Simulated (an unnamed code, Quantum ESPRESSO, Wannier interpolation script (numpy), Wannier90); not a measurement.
# CrB2: intrinsic Hall effects, part 4 of 4

How large a transverse current does the Berry curvature of CrB2 drive, and how does it follow the filling?

Quantum ESPRESSO and Wannier90; PBE, plane waves, spinors with spin–orbit coupling; Wannier interpolation.

So far. Step 9 (Berry-phase sums): On the meshes from coarse to fine the spin Hall component z:xy at 100 K reads 91, 147 and 141 (hbar/e) S/cm. The last step changes it by about 4 %.

## (10) Spin Hall conductivity by postw90

Level of this step: PBE plane-wave DFT on spinors with spin-orbit coupling, PseudoDojo norm-conserving fully relativistic potentials; Wannier interpolation, rigid bands, intrinsic parts; majority spin along the axis (Wannier90).

postw90 gives one component by its own formula, as a check of size and sign.

The input, w.win:

```
(the same file with)
berry = true
berry_task = shc
shc_method = qiao
berry_kmesh = 20 20 20
shc_alpha = 1
shc_beta = 2
shc_gamma = 3
kubo_adpt_smr = false
kubo_smr_fixed_en_width = 0.05
fermi_energy_min = 15.5537
fermi_energy_max = 17.5537
fermi_energy_step = 0.1
```

Run with:

```sh
OMP_NUM_THREADS=1 mpirun -n 4 postw90.x w > shc.out
```

Output:

```text
[excerpt: banners, tables of k-points and intermediate centres left out]
                                    SYSTEM
                                    ------
                              Lattice Vectors (Ang)
                    a_1     2.970000   0.000000   0.000000
                    a_2    -1.485000   2.572095   0.000000
                    a_3     0.000000   0.000000   3.070000
                   Unit Cell Volume:      23.45211  (Ang^3)
                        Reciprocal-Space Vectors (Ang^-1)
                    b_1     2.115551   1.221414  -0.000000
                    b_2     0.000000   2.442827   0.000000
                    b_3     0.000000  -0.000000   2.046640
 *----------------------------------------------------------------------------*
 |   Site       Fractional Coordinate          Cartesian Coordinate (Ang)     |
 +----------------------------------------------------------------------------+
 | cr   1   0.00000   0.00000   0.00000   |    0.00000   0.00000   0.00000    |
 | b    1   0.33333   0.66667   0.50000   |   -0.00000   1.71473   1.53500    |
 | b    2   0.66667   0.33333   0.50000   |    1.48500   0.85737   1.53500    |
 *----------------------------------------------------------------------------*
 *-------------------------------- POSTW90 -----------------------------------*
 |  Number of Wannier Functions               :                34             |
 |  Number of electrons per state             :                 1             |
 |  Scissor shift applied to conduction bands :             0.000             |
 |  Number of valence bands                   :       not defined             |
 |  Fermi energy     :      21 steps from   15.554 to   17.554 eV             |
 |  Output verbosity (1=low, 5=high)          :                 1             |
[... cut ...]
 +----------------------------------------------------------------------------+
 | Completeness relation is fully satisfied [Eq. (B1), PRB 56, 12847 (1997)]  |
 +----------------------------------------------------------------------------+
 |                  b_k Vectors (Ang^-1) and Weights (Ang^2)                  |
 |                  ----------------------------------------                  |
 |            No.         b_k(x)      b_k(y)      b_k(z)        w_b           |
 |            ---        --------------------------------     --------        |
 +----------------------------------------------------------------------------+
 |                           b_k Directions (Ang^-1)                          |
 |                           -----------------------                          |
 |            No.           x           y           z                         |
 |            ---        --------------------------------                     |
 +----------------------------------------------------------------------------+
 Reading restart information from file w.chk :
 written on   at 22:49:56 ... done
 Reading overlaps from w.mmn in get_AA_R
 Reading spin matrices from w.spn in get_SS_R : Created
 Reading spin matrices from w.spn in get_SHC_R : Created
 Reading overlaps from w.mmn in get_SHC_R
 Properties calculated in module  b e r r y
   * Spin Hall Conductivity
     Qiao's SHC (Phys.Rev.B 98.214402)
     Fermi energy scan
 Calculation started
   k-points       wall      diff
 Interpolation grid: 20 20 20
 Using fixed smearing
       fixed smearing width    0.050 eV
 Output data files related to Spin Hall conductivity:
   * w-shc-fermiscan.dat
 All done: postw90 exiting
```

T = 0 K, mesh [20, 20, 20]. Spin Hall conductivity, z:xy against shift of the Fermi energy, zero at the Fermi energy typed for the model:

```
shift of the Fermi energy (eV)  spin Hall conductivity, z:xy ((hbar/e) S/cm)
                        -1.000                                          25.3
                        -0.900                                          -127
                        -0.800                                          -286
                        -0.700                                          -413
                        -0.600                                          -421
                        -0.500                                          -232
                        -0.400                                          -180
                        -0.300                                          -173
                        -0.200                                          -148
                        -0.100                                           266
                         0.000                                          47.9
                         0.100                                         -64.7
                         0.200                                           -11
                         0.300                                         -34.8
                         0.400                                          -100
                         0.500                                         -49.2
                         0.600                                          -276
                         0.700                                          -279
                         0.800                                          71.3
                         0.900                                          54.2
                         1.000                                          43.3
```

The scan is centred on the Fermi energy typed for the model. At zero temperature and on this coarse mesh it is a rough check: at zero shift it gives 47.9, and the dense sum at 100 K gave 141 for this component, at a Fermi energy moved by -25 meV. The two also damp close pairs of states differently (0.05 and 0.02 eV), which matters where spin–orbit splittings are that small.

## (11) What came out

- state: ferromagnetic
- anomalous Hall conductivity at 100 K (yz, zx, xy): 0, 0, -288 S/cm
- anomalous Nernst conductivity at 100 K: 0, 0, 0.7 A/(m K), in doubt
- spin Hall conductivity z:xy (spin:current,field) at 100 K: 141 (hbar/e) S/cm
- Wannier functions: 34, miss along the path 38 meV r.m.s. near the Fermi energy

In words: At 100 K the intrinsic Hall conductivity along the spin axis is -288 S/cm (in doubt, see below). The spin Hall conductivity z:xy is 141 (hbar/e) S/cm (in doubt, see below). Within ±1.0 eV this spin Hall component is largest in size, about -755, with the Fermi energy shifted by -0.60 eV, and it changes sign in that range; away from zero shift the mesh wasn't checked. In doubt: the Hall value (not converged in the mesh), the Nernst value (not converged in the mesh) and the spin Hall value (on the coarsest mesh the averaging over the point group removed a part that isn't small against it). A shift of the Fermi energy by ±0.1 eV moves the largest component between -288 and -31.4 S/cm, so doping, disorder or another functional can change it much. The curvature is concentrated in small spots (up to 4276 Å² on the map), which is why the sums need dense meshes. The search found 11 touching points with a Chern number within 0.2 eV of the Fermi energy; their charges sum to +1, so the list is not whole. In the results only the spin Hall component with the spin along the moments is given; where spin–orbit splittings are small, it also hangs on the damping of close pairs (0.02 eV here). Only the intrinsic part is computed; wherever there are carriers, scattering adds side-jump and skew parts of either sign. The typed magnetic state was kept; it was not shown to be the lowest, and a real sample may order otherwise.

[Logs and program files are shortened in this print: banners, set-up blocks, solver, clock and traceback lines can be left out without a mark of their own.]

[Logs are printed without paths, hosts, clocks, repeated set-up lines and the standing remarks that a program may print on its own settings, such as how far it seeks lower states.]

[Hosts, paths, dates, database ids (printed as entryN), source tags and the programs' standing remarks are cut or masked in the printed files.]

[Where a cell is said to come from a database of computed structures, the database is the Materials Project.]

[Lattice constants of own cells that a recipe calls measured were typed without a cited source.]

[This study's Quantum ESPRESSO runs used version 7.5.]
